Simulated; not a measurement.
# Ga_i (6-fold void) (0) in a 80-atom cell of Ga2O3 (R-3c), part 2 of 2

How does the lattice of Ga2O3 (R-3c) respond to Ga_i (6-fold void) at charge 0, and which states lie at the filling edge? The model is a cell of 80 host atoms with 1 Ga put in.

Plane-wave PAW DFT, PBEsol and r2SCAN; relaxation and single points of a defect supercell.

So far: Set-up; Relaxation, PBEsol.

## (3) Levels and charges at this geometry

Level of this step: plane-wave PAW DFT, PBEsol; single point of a neutral defect supercell on the structure relaxed with PBEsol; PAW set soft_1.

The relaxed structure is kept and the sampling changed to a 2×2×2 shifted mesh. This run also reports how far each state near the gap is spread, and the spin density at the nuclei.

The sampling is now a 2×2×2 shifted mesh.

Input file q0_M1.point/input.yaml:

```yaml
crystal:
  checkpoint: "../q0_M1.relax.run"
  host: checkpoint
basis:
  ecutwfc: 420
  xc_grid: 2
hamiltonian:
  xc: pbesol
  pseudopotentials: { kind: paw, paw: { folder: soft_1 }, xc_functional: pbe }
kpoints:
  mp_grid: { grid: [2, 2, 2], shift: [0.5, 0.5, 0.5] }
magnetization:
  spin_polarized: true
  initial_magnetization: 1
  spin_locking: { lock_magnetization: hard }
scf:
  occupations: { method: fermi_dirac, width: 0.01 }
  max_iter: 80
output:
  forces: true
  eigenvalues: true
  charged_corrections:
    epsilon: [4.48, 4.48, 4.34]
    static_epsilon: [13.08, 13.08, 18.82]
    defect_position: [0.011448, 0.008816, 0.479736]
  eigenstates: { localisation: true }
  populations: true
  efg: {}
checkpoint:
  read: "../q0_M1.relax.run"
  write: "../q0_M1.point.run"
  compress: false
  write_wavefunctions: false
  write_every: 100000
```

Launch:

```sh
$ dft run input.yaml --threads 4 --pin off --max-ram 15073MiB --backend cpu --events-out ev --progress --plain --runs-dir out
```

Numbers of over 12 decimals in the logs are rounded to 6 here.

What it wrote:

```text
[...]
crystal.checkpoint: the structure is that of <dir>, a `relax` run, at its step 10: its result, under pbesol at a charge of 0 e; 81 atoms read, 0 with a starting moment; crystal.structure_sha256 for this input is
[...]
Crystal: 81 atoms, lattice volume = 776.784 Å³
Basis set: ecut = 420 eV, 15215 PW (Γ), exchange–correlation on 144×144×144 points (8 copies of the dense FFT grid, shifted against one another)
Bands: 440, of which v1, the nominal top of the filled ones, is band 359 counted from 1 (358 counted from 0)
Symmetry: 1 space group operations
[...]
k-points: 4 of 8 (time reversal used)
[...]
Stability of the state it starts from, as read at its close in the collinear treatment: not read negative (Ritz values of 1 − χ₀K, real part plus size of imaginary part, from 1.0 to 2.1, by its mixing steps under no symmetry); [...]
Starting moments: Σ|m| = 1 μB on 81 of 81 sites; this step starts from the density that it was given
[...]
iter 1 solved again at ethr=3.84e-5 eV; its pass at ethr=3.10e-3 eV (dr2=2.76e-1 eV) is discarded
[...]
SCF iter   9: F=-150470.843209 eV  HF=-150470.843209 eV  |F-HF|=2.04e-10  |Δ(HF+E_count)|=   2.99e-8  Δρ=7.12e-7 (↑6.73e-7 ↓7.12e-7)  dr2=1.21e-8  dr2_m=4.98e-10  M=1.000 μB ∫|m|=1.098 μB  ethr=1.39e-11  ⟨swp⟩=7.8  Hψ=14459  notcnv=0
SCF 1 converged in 9 iterations: F = -150470.843209 eV  dr2 = 1.21e-8
[...]
SCF converged after 9 iterations
[...]
Magnetization: 1.0000 μB (359.0000 up, 358.0000 down)
Absolute magnetization: 1.0220 μB (∫|ρ↑−ρ↓|, with the PAW one-centre terms)
[...]
Per-site moments (μB) at R_I (Å): [(0.00349827, 0.790086), (0.00428391, 0.794871), (0.00344244, 0.792634), [... 78 left out ...]
Free energy (F): -150470.843209 eV
[...]
Internal energy: -150470.843209 eV  (E = F + TS)
E sigma→0 (E₀):  -150470.843209 eV
Fermi energy:    13.436742 (↑ 13.813226, ↓ 13.069796) eV
[...]
--- Forces (eV/Å), atoms counted from 1 ---
  atom   1  Ga    -0.01294036    -0.00815602     0.05014145
  atom   2  Ga    -0.00224125    -0.00387375     0.03783978
  [... 1 atom left out ...]
  atom   4  Ga    -0.07800020    -0.14204927    -0.15856739
  [... 1 atom left out ...]
  atom   6  O      0.08200751     0.05961933     0.18997602
  [... 6 atoms left out ...]
  atom  13  Ga    -0.00007492     0.00063625    -0.10955287
  [... 14 atoms left out ...]
  atom  28  O      0.63730556    -0.06759303     0.20225921
  [... 8 atoms left out ...]
  atom  37  O      0.00684113    -0.10072077     0.19228769
  [... 11 atoms left out ...]
  atom  49  O     -0.26130584     0.58680161     0.20403340
  [... 5 atoms left out ...]
  atom  55  O     -0.08989422     0.04487979     0.19198981
  [... 5 atoms left out ...]
  atom  61  Ga     0.00162002    -0.00006312     0.56061654
  [... 18 atoms left out ...]
  atom  80  O     -0.37777892    -0.51829040     0.20202563
  atom  81  Ga    -0.00070796    -0.00418327    -0.68666489
  max |Σ_I F_I| component: 2.79e-5 eV/Å
--- PAW observables at the nuclei: V_zz in 10²¹ V/m², potentials from the cell's mean, atoms counted from 1 ---
  [... 6 lines on atoms farther from the defect left out ...]
  atom   4  Ga V_zz =    -4.281598   η = 0.4917   by run symmetry: allowed
            electrostatic potential = -4135.159932 V   contact ρ = 191123.402239 e/Å³   contact ρ_s (e/Å³): all electrons +0.680373, valence +0.671717
  [... 2 lines on atoms farther from the defect left out ...]
  atom   6  O  V_zz =    -2.842409   η = 0.9957   by run symmetry: allowed
[...]
atom  13  Ga V_zz =    -0.485783   η = 0.0040   by run symmetry: allowed
[...]
atom  28  O  V_zz =    +4.842518   η = 0.9555   by run symmetry: allowed
[...]
atom  37  O  V_zz =    -2.842324   η = 0.9975   by run symmetry: allowed
[...]
atom  49  O  V_zz =    +4.838406   η = 0.9570   by run symmetry: allowed
[...]
atom  55  O  V_zz =    -2.839944   η = 0.9998   by run symmetry: allowed
[...]
atom  61  Ga V_zz =   -11.148505   η = 0.0021   by run symmetry: allowed
[...]
atom  80  O  V_zz =    +4.844756   η = 0.9566   by run symmetry: allowed
[...]
atom  81  Ga V_zz =    -8.184130   η = 0.0020   by run symmetry: allowed
[...]
--- Band table (eV; the first three rows and the last of 8) ---
[...]
[... further k-points left out ...]
--- Löwdin populations: 81 sites ---
  site symbol       q [e]    m [muB]
     0     Ga     11.9882     0.0110
     1     Ga     11.9900     0.0125
  [... 1 atom left out ...]
     3     Ga     11.9919     0.0085
  [... 1 atom left out ...]
     5      O      6.6428     0.0092
  [... 6 atoms left out ...]
    12     Ga     12.0065     0.0084
  [... 14 atoms left out ...]
    27      O      6.6516     0.0496
  [... 8 atoms left out ...]
    36      O      6.6428     0.0092
  [... 11 atoms left out ...]
    48      O      6.6516     0.0495
  [... 5 atoms left out ...]
    54      O      6.6428     0.0092
  [... 5 atoms left out ...]
    60     Ga     12.2925     0.0948
  [... 18 atoms left out ...]
    79      O      6.6516     0.0496
    80     Ga     12.2210     0.0541
  spilling = 0.002483 (of n_electrons = 717.000000)
```

Elapsed: 5.6 min, on 4 threads of Arm Neoverse V1, shared host; peak memory 6.5 GiB; 21 min of CPU time.

Reading the cycles: dr2 is the Hartree energy of the density residual (eV), the measure of convergence; HF is the Harris–Foulkes estimate of the energy, which meets the free energy F at convergence.

Under PBEsol at a 2×2×2 shifted mesh the largest force component on this structure is 0.69 eV/Å, so it isn't at rest in these settings.

States next to the filling edge at the first k-point, on the run's own zero (eigenstates.tsv). The participation number counts the atoms that a state is spread over, of 81; bands count from 0.

```tsv
spin	band	energy (eV)	occupation	participation	largest share on	share
down	352	9.080	1.00	34.4	O49	0.06
down	353	9.081	1.00	41.8	O28	0.05
down	354	9.083	1.00	39.6	O76	0.05
down	355	9.180	1.00	16.0	O18	0.10
down	356	9.189	1.00	18.9	O19	0.09
down	357	12.161	1.00	54.3	Ga61	0.06
down	358	13.275	0.00	14.0	Ga61	0.17
down	359	14.241	0.00	75.0	Ga14	0.02
down	360	15.202	0.00	33.5	Ga62	0.12
down	361	15.286	0.00	65.2	Ga21	0.03
down	362	15.319	0.00	56.6	Ga41	0.04
up	353	9.063	1.00	43.4	O28	0.04
up	354	9.066	1.00	38.8	O76	0.05
up	355	9.139	1.00	16.6	O18	0.11
up	356	9.149	1.00	20.5	O19	0.09
up	357	12.095	1.00	44.6	Ga61	0.07
up	358	13.127	1.00	15.7	Ga61	0.16
up	359	14.211	0.00	75.7	Ga14	0.02
up	360	15.176	0.00	33.3	Ga62	0.11
up	361	15.265	0.00	65.2	Ga21	0.03
up	362	15.298	0.00	56.6	Ga41	0.04
up	363	15.344	0.00	55.3	Ga14	0.06
```

Löwdin populations of the atoms near the centre, and their excess over far atoms of the same element, which can also hold differences between inequivalent host sites (the log counts sites from 0):

```tsv
atom	distance from the centre (Å)	electrons	excess
Ga81	0.27	12.221	0.232
O6	1.79	6.643	-0.003
O55	1.92	6.643	-0.003
O37	2.04	6.643	-0.003
O49	2.09	6.652	0.006
O28	2.23	6.652	0.006
Ga13	2.31	12.006	0.018
O80	2.35	6.652	0.006
```

The largest moments in the atoms' spheres: O80 0.05, O28 0.05, O49 0.05, Ga61 0.03, Ga81 0.02, O27 0.01 μB.

Contact couplings A = (2/3) μ0 ge μB gN μN ρs / (2S h), for each element's most abundant magnetic isotope:

```tsv
atom	isotope	distance from the centre (Å)	contact spin density (e/Å³)	A (MHz)
Ga61	69Ga	2.46	6.17	983.4
Ga81	69Ga	0.27	2.55	407.2
Ga64	69Ga	5.69	1.79	286.0
Ga14	69Ga	4.99	1.73	276.2
Ga11	69Ga	6.17	1.67	266.9
Ga62	69Ga	5.04	1.47	233.9
Ga52	69Ga	5.17	1.40	223.1
Ga2	69Ga	5.01	1.40	223.0
Ga32	69Ga	5.15	1.40	223.0
Ga63	69Ga	6.23	1.29	206.4
```

## (4) Single point, r2SCAN

r2SCAN on the same structure is run to see how far the result rests on the functional, though not on the errors that semilocal functionals share; the sampling changes too, to one point at (¼, ¼, ¼), so differences hold both changes.

The sampling is now one point at (¼, ¼, ¼).

Input file q0_M1.r2scan/input.yaml:

```yaml
crystal:
  checkpoint: "../q0_M1.relax.run"
  host: checkpoint
basis:
  ecutwfc: 500
  xc_grid: 2
hamiltonian:
  xc: r2scan
  pseudopotentials: { kind: paw, paw: { folder: soft_1 } }
kpoints:
  mp_grid: { grid: [1, 1, 1], shift: [0.25, 0.25, 0.25] }
magnetization:
  spin_polarized: true
  initial_magnetization: 1
  spin_locking: { lock_magnetization: hard }
scf:
  occupations: { method: fermi_dirac, width: 0.01 }
  max_iter: 80
output:
  forces: true
  eigenvalues: true
  charged_corrections:
    epsilon: [4.48, 4.48, 4.34]
    static_epsilon: [13.08, 13.08, 18.82]
    defect_position: [0.011448, 0.008816, 0.479736]
checkpoint:
  write: "../q0_M1.r2scan.run"
  compress: false
  write_wavefunctions: false
  write_every: 100000
```

What it wrote:

```text
[...]
Warning: This run holds its total moment fixed (magnetization.spin_locking.lock_magnetization: hard) and mixes its density by anderson or broyden (scf.mixing.algorithm, typed or taken by auto). [...]
[...]
Crystal: 81 atoms, lattice volume = 776.784 Å³
Basis set: ecut = 500 eV, 19749 PW (Γ), exchange–correlation on 160×160×160 points (8 copies of the dense FFT grid, shifted against one another)
Bands: 440, of which v1, the nominal top of the filled ones, is band 359 counted from 1 (358 counted from 0)
Symmetry: 1 space group operations
[...]
k-points: 1
[...]
Starting moments: Σ|m| = 1 μB on 81 of 81 sites
[...]
SCF iter   1: F=—  HF=-152419.289239 eV  |F-HF|=—  |Δ(HF+E_count)|=         —  Δρ=6.86e-2 (↑6.57e-2 ↓6.86e-2)  dr2=6.75e1  dr2_τ=1.19e0  dr2_m=2.10e-2  M=1.000 μB ∫|m|=1.091 μB  β_m=1.20  ethr=3.10e-3  ⟨swp⟩=6.0  Hψ=3140  notcnv=0
[...]
--- Forces (eV/Å), atoms counted from 1 ---
  atom   1  Ga    -0.00000048    -0.00147033    -0.01478030
  atom   2  Ga    -0.00466867     0.00325739     0.03438968
  [... 1 atom left out ...]
  atom   4  Ga    -0.04449044    -0.02173452    -0.07510863
  [... 1 atom left out ...]
  atom   6  O     -0.07958404    -0.03242404     0.00958487
  [... 6 atoms left out ...]
  atom  13  Ga    -0.00006050     0.00066038     0.02439105
  [... 14 atoms left out ...]
  atom  28  O      0.25936062     0.01568401     0.13166730
  [... 8 atoms left out ...]
  atom  37  O      0.00787931     0.08523513     0.01237281
  [... 11 atoms left out ...]
  atom  49  O     -0.14435891     0.21793106     0.13359722
  [... 5 atoms left out ...]
  atom  55  O      0.07067167    -0.04880806     0.01176914
  [... 5 atoms left out ...]
  atom  61  Ga     0.00156690    -0.00041030     0.02080860
  [... 18 atoms left out ...]
  atom  80  O     -0.11671416    -0.23248246     0.13093496
  atom  81  Ga    -0.00061240    -0.00396782    -0.22097039
  max |Σ_I F_I| component: 1.07e-3 eV/Å
--- Band table (eV) ---
[...]
[key lines of the parts left out:]
SCF converged after 16 iterations
Magnetization: 1.0000 μB (359.0000 up, 358.0000 down)
Free energy (F): -152404.718227 eV
Fermi energy:    13.352381 (↑ 13.915228, ↓ 13.001437) eV
```

The job ended after 2.6 min (4 threads; peak memory 4.6 GiB; 10 min of CPU time).

Under r2SCAN at one point at (¼, ¼, ¼) the largest force component on this structure is 0.26 eV/Å, so it isn't at rest in these settings. Filled and empty levels lie 0.36 eV apart, against 0.25 eV under PBEsol at the same k-points.

The largest moments in the atoms' spheres: O80 0.09, O28 0.09, O49 0.09, Ga61 0.05, Ga81 0.04, O27 0.01 μB.

From the caveats of place-levels on the PBEsol run of this state at a 2×2×2 shifted mesh, each cut to its opening words:

- charge 0 (1 μB): a band-filling correction moves a carrier to the host's band edge, which changes its energy by -1.696 eV
- charge 0 (1 μB): its displacements don't fall off away from the defect: farther atoms stand 0.027 Å off the host's places
- charge 0 (1 μB): its moments are held at its close (magnetization.spin_locking), by a field of 0.161 eV a Bohr magneton, and its energy and levels are of the state that this [...]

## (5) Results

```
charge                                                                 : 0
total moment                                                           : 1.00 μB, locked in the input
energy gained in the first finished relaxation of this state as set up : 6.46 eV, from the start as set up
largest displacement from the places given at the start (PBEsol)       : 0.51 Å
neighbours of Ga81 (PBEsol)                                            : O 2.04, O 2.04, O 2.04, O 2.13, O 2.13, O 2.13 Å
states at the filling edge                                             : highest filled above lowest empty
```

**Reading.** At charge 0 the cell relaxes by 6.46 eV from its start (a figure that depends in part on that start) in its first finished relaxation; after the last one (PBEsol) atoms stand up to 0.51 Å from the places given at the start. place-levels (PBEsol) holds charge 0 at 1 μB, and puts (+1/0) at 3.55 eV (with band filling) above the valence top, with a gap of 2.70 eV. The energy fell by 6.463 eV from the randomly displaced start; against the sites as typed, Ga61 ends farthest off, by 0.51 Å, once the mean shift is taken out. Under PBEsol at a 2×2×2 shifted mesh the largest force component on this structure is 0.69 eV/Å, so it isn't at rest in these settings. Under PBEsol at a 2×2×2 shifted mesh, the highest filled level lies above the lowest empty one, over k-points or spin channels, under a smearing of 0.01 eV. Under PBEsol at a 2×2×2 shifted mesh, the place-levels run that reads this state adds a band-filling term of -1.70 eV, which it does where it finds carriers beyond a band edge of the host. Under PBEsol the spin or a carrier reads as spread out; as far as it is, those hyperfine couplings shrink as the cell grows and aren't those of a centre alone. Under r2SCAN at one point at (¼, ¼, ¼), the place-levels run that reads this state adds a band-filling term of -0.55 eV, which it does where it finds carriers beyond a band edge of the host. Limits: PBEsol makes the gap too small and tends to spread out bound carriers; force components of up to 0.69 eV/Å remain in a run at the final settings.

[Logs are printed without paths, hosts, clocks, repeated set-up lines and the standing remarks that a program may print on its own settings, such as how far it seeks lower states.]

[Hosts, paths, dates, database ids (printed as entryN), source tags and the programs' standing remarks are cut or masked in the printed files.]

[A defect's name tells the site on which it was built; relaxed atoms can leave that site.]

[For some hosts the program warned that the k-mesh of the response run may be too coarse for force constants and the static dielectric constant; such warnings are not shown here.]
